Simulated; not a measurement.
```json
{"subject": "Be3N2 (Ia-3): relaxation for a chemical potential", "lattice_ang": [[-4.0562, 4.0562, 4.0562], [4.0562, -4.0562, 4.0562], [4.0562, 4.0562, -4.0562]], "atoms": [["Be", 0.5057, 0.7654, 0.5317], ["Be", 0.2404, 0.7663, 0.7346], ["Be", 0.9741, 0.9683, 0.7337], ["Be", 0.9683, 0.7337, 0.9741], ["Be", 0.5259, 0.2596, 0.9943], ["Be", 0.5317, 0.5057, 0.7654], ["Be", 0.7654, 0.5317, 0.5057], ["Be", 0.7346, 0.2404, 0.7663], ["Be", 0.2596, 0.9943, 0.5259], ["Be", 0.7337, 0.9741, 0.9683], ["Be", 0.9943, 0.5259, 0.2596], ["Be", 0.7663, 0.7346, 0.2404], ["Be", 0.4943, 0.2346, 0.4683], ["Be", 0.7596, 0.2337, 0.2654], ["Be", 0.0259, 0.0317, 0.2663], ["Be", 0.0317, 0.2663, 0.0259], ["Be", 0.4741, 0.7404, 0.0057], ["Be", 0.4683, 0.4943, 0.2346], ["Be", 0.2346, 0.4683, 0.4943], ["Be", 0.2654, 0.7596, 0.2337], ["Be", 0.7404, 0.0057, 0.4741], ["Be", 0.2663, 0.0259, 0.0317], ["Be", 0.0057, 0.4741, 0.7404], ["Be", 0.2337, 0.2654, 0.7596], ["N", 0.229, 0.75, 0.979], ["N", 0.979, 0.229, 0.75], ["N", 0.25, 0.521, 0.271], ["N", 0.521, 0.271, 0.25], ["N", 0.75, 0.979, 0.229], ["N", 0.271, 0.25, 0.521], ["N", 0.771, 0.25, 0.021], ["N", 0.021, 0.771, 0.25], ["N", 0.75, 0.479, 0.729], ["N", 0.479, 0.729, 0.75], ["N", 0.25, 0.021, 0.771], ["N", 0.729, 0.75, 0.479], ["N", 0.5, 1.0, 0.5], ["N", 0.0, 0.5, 0.5], ["N", 0.0, 1.0, 1.0], ["N", 0.5, 0.5, 1.0]], "method": "plane-wave PAW DFT, r2SCAN; relaxation of a reference phase for chemical potentials; PAW set soft_1", "program": "unnamed code", "settings": "cutoff 500 eV, 5×5×5 k-mesh, smearing width 0.01 eV, PAW set soft 1", "cost": "1 run, 33 s in all on 4 threads of Arm Neoverse V2, shared host (the runs of this entry)", "results": {"formation_energy_from_be_hcp_and_n_n2_molecule": "-1.218 eV/atom", "volume_per_atom_start_and_end": "6.71 and 6.67 Å³", "cell_vectors_at_the_end_lengths": "7.026, 7.026, 7.026 Å"}}
```

[Logs are printed without paths, hosts, clocks, repeated set-up lines and the standing remarks that a program may print on its own settings, such as how far it seeks lower states.]

[Hosts, paths, dates, database ids (printed as entryN), source tags and the programs' standing remarks are cut or masked in the printed files.]
